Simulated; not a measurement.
# The hydrogen interstitial H_i (4-fold void) in YPO4 (I4_1/amd) at charge +1, part 2 of 2

Wanted: the geometry of H_i (4-fold void) at charge +1 in YPO4 (I4_1/amd), and the states that it brings. We take a cell of 48 host atoms with 1 H put in.

Plane-wave PAW DFT, LDA; relaxation and single points of a defect supercell at fixed charge in a uniform background.

So far. Step 2 (Geometry, LDA): Among the atoms that came to bonding distance: O28–H49 1.04 Å (from 1.92).

### Step 3. Single point

Level of this step: plane-wave PAW DFT, LDA; single point of a charged defect supercell on the structure relaxed with LDA.

This run also reports how far each state near the gap is spread.

The input, qp1.point/input.yaml:

```yaml
crystal:
  checkpoint: "../qp1.relax_smeared.run"
  host: checkpoint
total_charge: 1
basis:
  ecutwfc: 700
  xc_grid: 2
hamiltonian:
  xc: lda
kpoints:
  mp_grid: { grid: [1, 1, 1] }
scf:
  occupations: { method: fermi_dirac, width: 0.01 }
  max_iter: 100
output:
  forces: true
  eigenvalues: true
  charged_corrections:
    epsilon: [3.21, 3.21, 3.63]
    static_epsilon: [8.66, 8.66, 9.87]
    defect_position: [0.839241, 0.285759, 0.910759]
  eigenstates: { localisation: true }
  populations: true
  band_densities: [{ bands: [v1, v1] }, { bands: [c1, c1] }]
  write_density: true
  write_potential: true
  volumetric_format: npy
  elf: true
checkpoint:
  write: "../qp1.point.run"
  compress: false
  write_wavefunctions: false
  write_every: 100000
```

Started as:

```console
$ dft run input.yaml --threads 4 --pin off --max-ram 7536MiB --backend cpu --events-out ev --progress --plain --runs-dir out
```

Numbers of over 12 decimals in the logs are rounded to 6 here.

The log of the run:

```text
[...]
crystal.checkpoint: the structure is that of <dir>, a `relax` run, at its step 13: its result, under lda at a charge of 1 e; 49 atoms read, 0 with a starting moment; no density is read with it (checkpoint.read); crystal.structure_sha256 for this input is
[...]
Crystal: 49 atoms, lattice volume = 553.251 Å³
Basis set: ecut = 700 eV, 23257 PW (Γ), exchange–correlation on 160×160×180 points (8 copies of the dense FFT grid, shifted against one another)
Bands: 209, of which v1, the nominal top of the filled ones, is band 160 counted from 1 (159 counted from 0)
Symmetry: 1 space group operations
[...]
k-points: 1
[...]
SCF iter   1: F=—  HF=-53636.465959 eV  |F-HF|=—  |Δ(HF+E_count)|=         —  Δρ=1.21e-2  dr2=7.24e-1  ethr=1.77e-3  ⟨swp⟩=8.0  Hψ=1122  notcnv=0  defer=13
[...]
SCF iter   9: F=-53636.249958 eV  HF=-53636.249958 eV  |F-HF|=8.08e-10  |Δ(HF+E_count)|=   2.08e-8  Δρ=1.11e-6  dr2=7.13e-9  ethr=3.13e-11  ⟨swp⟩=22.0  Hψ=1963  notcnv=0
SCF 1 converged in 9 iterations: F = -53636.249958 eV  dr2 = 7.13e-9
[...]
SCF converged after 9 iterations
Free energy (F): -53636.249958 eV
[...]
Internal energy: -53636.249958 eV  (E = F + TS)
E sigma→0 (E₀):  -53636.249958 eV
Fermi energy:    9.854940 eV
[...]
--- Forces (eV/Å), atoms counted from 1 ---
  atom   1  Y      0.00063186    -0.00153461    -0.00041524
  atom   2  Y     -0.00146487     0.00095760     0.00010355
  [... 5 atoms left out ...]
  atom   8  Y     -0.00261055    -0.00046526    -0.00148893
  [... 3 atoms left out ...]
  atom  12  P     -0.00062459    -0.00026583    -0.00034442
  [... 2 atoms left out ...]
  atom  15  P     -0.00049245    -0.00160434     0.00017974
  [... 1 atom left out ...]
  atom  17  O     -0.00130076    -0.00053324     0.00106554
  [... 10 atoms left out ...]
  atom  28  O     -0.00148248    -0.00239202     0.00089622
  [... 2 atoms left out ...]
  atom  31  O     -0.00008316     0.00044298     0.00054031
  [... 3 atoms left out ...]
  atom  35  O      0.00121336     0.00283536     0.00046863
  [... 4 atoms left out ...]
  atom  40  O      0.00018913    -0.00119936     0.00038981
  [... 8 atoms left out ...]
  atom  49  H     -0.00024918     0.00269709    -0.00019553
  max |Σ_I F_I| component: 2.96e-5 eV/Å
[...]
F Makov-Payne    = n/a  (the rows are of the electrons' constant alone; dft place-levels tells what screens the charge)
[...]
--- Band table (eV) ---
[...]
--- Löwdin populations: 49 sites ---
  site symbol       q [e]
     0      Y      9.8343
     1      Y      9.8290
  [... 5 atoms left out ...]
     7      Y      9.8404
  [... 3 atoms left out ...]
    11      P      2.8467
  [... 2 atoms left out ...]
    14      P      2.8594
  [... 1 atom left out ...]
    16      O      6.7127
  [... 10 atoms left out ...]
    27      O      6.6251
  [... 2 atoms left out ...]
    30      O      6.7064
  [... 3 atoms left out ...]
    34      O      6.7157
  [... 4 atoms left out ...]
    39      O      6.7127
  [... 8 atoms left out ...]
    48      H      0.6110
  spilling = 0.011097 (of n_electrons = 320.000000)
--- Band densities, each state counted as filled ---
  window                                       electrons  max residual (eV)  cut levels
  bands: [v1, v1]                               2.000000             2.3e-9           0
  bands: [c1, c1]                               2.000000             2.4e-4           0
```

The job ended after 8.4 s (4 threads of Intel Xeon Platinum 8375C at 2.90GHz (Ice Lake), shared host; peak memory 1.3 GiB; 28 s of CPU time).

States next to the filling edge at the first k-point, on the run's own zero (eigenstates.tsv). The participation number counts the atoms that a state is spread over, of 49; bands count from 0.

| spin | band | energy (eV) | occupation | participation | largest share on | share |
| --- | --- | --- | --- | --- | --- | --- |
| both | 154 | 6.363 | 2.00 | 18.7 | O41 | 0.10 |
| both | 155 | 6.381 | 2.00 | 21.1 | O27 | 0.09 |
| both | 156 | 6.408 | 2.00 | 15.8 | O33 | 0.13 |
| both | 157 | 6.458 | 2.00 | 11.2 | O36 | 0.12 |
| both | 158 | 6.527 | 2.00 | 10.9 | O40 | 0.12 |
| both | 159 | 6.830 | 2.00 | 27.9 | O48 | 0.05 |
| both | 160 | 12.880 | 0.00 | 29.0 | Y7 | 0.11 |
| both | 161 | 13.016 | 0.00 | 16.4 | Y7 | 0.18 |
| both | 162 | 13.069 | 0.00 | 15.5 | Y4 | 0.19 |
| both | 163 | 13.100 | 0.00 | 12.2 | Y1 | 0.24 |
| both | 164 | 13.198 | 0.00 | 10.1 | Y8 | 0.26 |

Under LDA at the zone centre alone, the highest filled state is spread over 28 of 49 atoms, and the lowest empty one, 6.05 eV above it, is spread over 29 of 49 atoms.

Löwdin populations of the atoms near the centre, and their excess over far atoms of the same element, which can also hold differences between inequivalent host sites (the log counts sites from 0):

```csv
atom,distance from the centre (Å),electrons,excess
H49,0.80,0.611,-
O28,1.54,6.625,-0.074
O35,1.66,6.716,0.016
O17,1.94,6.713,0.013
O40,1.95,6.713,0.013
Y8,2.33,9.840,0.009
Y1,2.38,9.834,0.003
P15,2.78,2.859,0.012
```

Smooth density of the highest filled band in the ac plane at fractional y = 0.286, through the centre, with atoms of Y and P and O and H within 0.45 Å of it.

Ten steps, logarithmic in the rise over the least value, from '0' (0.00 × 1e-2 Å⁻³) to '9' (9.17 × 1e-2 Å⁻³), each cell a mean:
```
0000000011100000000000000
0000000011100000000000000
2100001110000000001000012
4420002221001232001100123
7752002221001465200000124
7985100110000478510000013
3774100000000158720000000
0244100101210048962000000
0123201332331025764100000
0001100367543102343100000
0000000258842100111000000
0010000136761000000001321
1011110012442000000002454
3101110000111000001001355
4200111000000000012211234
2210011000000000013321112
0000001000111000002321000
0000000000022100000121000
1100000000024310000001000
0100000000036741000000000
1331000000014653000000001
2343000000001332100000000
1222100000000011000011000
0011000011000000000111000
```
Columns run along a (9.1 Å), rows up along c (9.6 Å). Atoms in or near the plane, at fractional coordinates: Y at (0.25, 0.25), P at (0.25, 0.75), O at (0.08, 0.74), O at (0.86, 0.08), O at (0.50, 0.18), O at (0.42, 0.59), O at (0.62, 0.71), H at (0.80, 0.99).

Smooth density of the lowest empty band in the ac plane at fractional y = 0.286, through the centre, with atoms of Y and P and O and H within 0.45 Å of it.

Ten steps, logarithmic in the rise over the least value, from '_' (0.000 Å⁻³) to '@' (0.067 Å⁻³), each cell a mean:
```
::----::::..........__..::--========**%%%%##--::__
::----::::................::--------==**####**--..
::::--::::....::::::........::----::--==++**++==--
....::----::::----::::..____..::::::::::====++==::
__....::----==++====--::__::--::........::------..
--++==......--****++==--__==##**::________..::::__
::++**==..__..==****++==::::####--______::--....__
__::==--..__....--======::..--==________--==--__..
::..________..----::::--::..____________..--::__::
==--::..______::++**::::::..________....______::==
====--::::....__--++==__....________..........--==
======--::::::::....::__....________..........::--
--====--::::::--========--::__________..........::
--====--::::::--==++******++::________....::....::
--====--..__..::--++**####**==........__::::::::::
----==--......__::==++**####++::__::::__::------::
::::----..--**==..::--==++++++--__..::..==++++--::
____::--::--####==__..::..::....____..--**####++..
====....::::++##++::______----..____..==##@@@@##--
++**==......__----..______====--..____..++%%@@@@**
==**++::__....______..::....::..____..==**++%%@@##
++::::..__..::::....::::----::..::::::==%%@@##**##
++==::____..::::......::--====--==++**++==@@@@**==
--==--::................--========++##%%%%++##**..
```
Columns run along a (9.1 Å), rows up along c (9.6 Å). Atoms in or near the plane, at fractional coordinates: Y at (0.25, 0.25), P at (0.25, 0.75), O at (0.08, 0.74), O at (0.86, 0.08), O at (0.50, 0.18), O at (0.42, 0.59), O at (0.62, 0.71), H at (0.80, 0.99).

ELF in the ac plane at fractional y = 0.286, through the centre, with atoms of Y and P and O and H within 0.45 Å of it. It is the smooth field of the valence electrons, not physical close to the nuclei.

Ten even steps from '_' (0.01) to '@' (0.91), each cell a mean:
```
..________________..::::..____________::##%%####++
____________________......______________..::::::..
______..::::....__________....____________________
**++--::--====--..______::--==--..____________::++
@@%%##++----**++--..__..++##%%##==..__________--##
@@%%##%%++__::====::__..++%%%%####==____..::....**
%%%%**%%%%::__..--::____--%%%%==**%%--..==####--::
--%%%%%%%%++::==++++--..__++%%####%%**..++%%@@%%--
..==##%%##==--**%%%%##++....==%%@@@@##::::##@@@@##
::__::====::..==%%%%%%%%**..__--**##++..__::++####
..____________::##%%%%%%%%==____..::::______..::::
..______________==##@@@@%%++..____________::====--
==..__....________--**##**--____....______::**####
##--____....________..::::____..==**++..____--##%%
**--__________________________::**%%%%**::____--++
....__--++++::____..::::______..++%%@@%%++..____..
____..**@@@@%%==..::**##++..____::**%%%%**--______
++--..++@@%%%%%%==::##@@%%##--____::==****==..::==
%%%%++::##@@##@@##::**@@%%@@%%--____..::------==**
%%@@%%==::##@@@@%%==::%%%%%%@@**..__::======--==##
%%%%@@%%--..**##**::__--##%%%%##::__==##%%%%**==++
++##%%%%**..__....______--++**++..__==%%####%%**--
..--**##++::______________..::..____--%%%%**##%%==
..__......________......____________..##@@@@%%%%**
```
Columns run along a (9.1 Å), rows up along c (9.6 Å). Atoms in or near the plane, at fractional coordinates: Y at (0.25, 0.25), P at (0.25, 0.75), O at (0.08, 0.74), O at (0.86, 0.08), O at (0.50, 0.18), O at (0.42, 0.59), O at (0.62, 0.71), H at (0.80, 0.99).

From the caveats of place-levels on the LDA run of this state at the zone centre alone, each cut to its opening words:

- charge +1: it parts from the run at its places by a charge that spreads by about 2.6 Å along one vector (1.3 Å or more is wide), by its potential at epsilon [3.21, 3.21, [...]
- charge +1: its only k-point is the zone centre, where a defect's energies can be off by tenths of an eV or more
- charge +1: its alignment with the host at atomic sites is doubtful: the mean over the far sites moves by -0.1113 eV from their farther parts to their nearer, more than [...]
- charge +1: its displacements don't fall off away from the defect: farther atoms stand 0.034 Å off the host's places

### Step 4. What came out

```
charge                                                                 : +1
total moment                                                           : none, the run has no spin polarisation
energy gained in the first finished relaxation of this state as set up : 4.62 eV, from the start as set up
largest displacement from the places given at the start                : 0.80 Å
neighbours of H49                                                      : O 1.04, O 1.65, P 2.15, O 2.35, O 2.35, P 2.44 Å
highest filled state at the first k-point                              : spread over 28 of 49 atoms
lowest empty state at the first k-point                                : 6.05 eV above it, spread over 29 of 49 atoms
```

In words: At charge +1 the cell relaxes by 4.62 eV from its start (a figure that depends in part on that start) in its first finished relaxation; after the last one (LDA) atoms stand up to 0.80 Å from the places given at the start; at the first k-point the highest filled state is spread over 28 of 49 atoms and the lowest empty one lies 6.05 eV above it. place-levels (LDA) holds charge +1 at 0 μB. The energy fell by 4.623 eV from the randomly displaced start; against the sites as typed, H49 ends farthest off, by 0.80 Å, once the mean shift is taken out. H49 ends 0.80 Å from where it was put, so the defect's name tells the start alone. Against a neutral run at the same places, place-levels reads the difference in charge as wide (2.56 Å where it is widest against the cell, wide from 1.30 Å); the carrier so read can be that of either run. What this leaves open: sampling at the zone centre alone can move energies of charged and open-shell states by tenths of an eV or more in cells of this size; LDA makes the gap too small and tends to spread out bound carriers.

[Logs are printed without paths, hosts, clocks, repeated set-up lines and the standing remarks that a program may print on its own settings, such as how far it seeks lower states.]

[Hosts, paths, dates, database ids (printed as entryN), source tags and the programs' standing remarks are cut or masked in the printed files.]

[A defect's name tells the site on which it was built; relaxed atoms can leave that site.]

[For some hosts the program warned that the k-mesh of the response run may be too coarse for force constants and the static dielectric constant; such warnings are not shown here.]
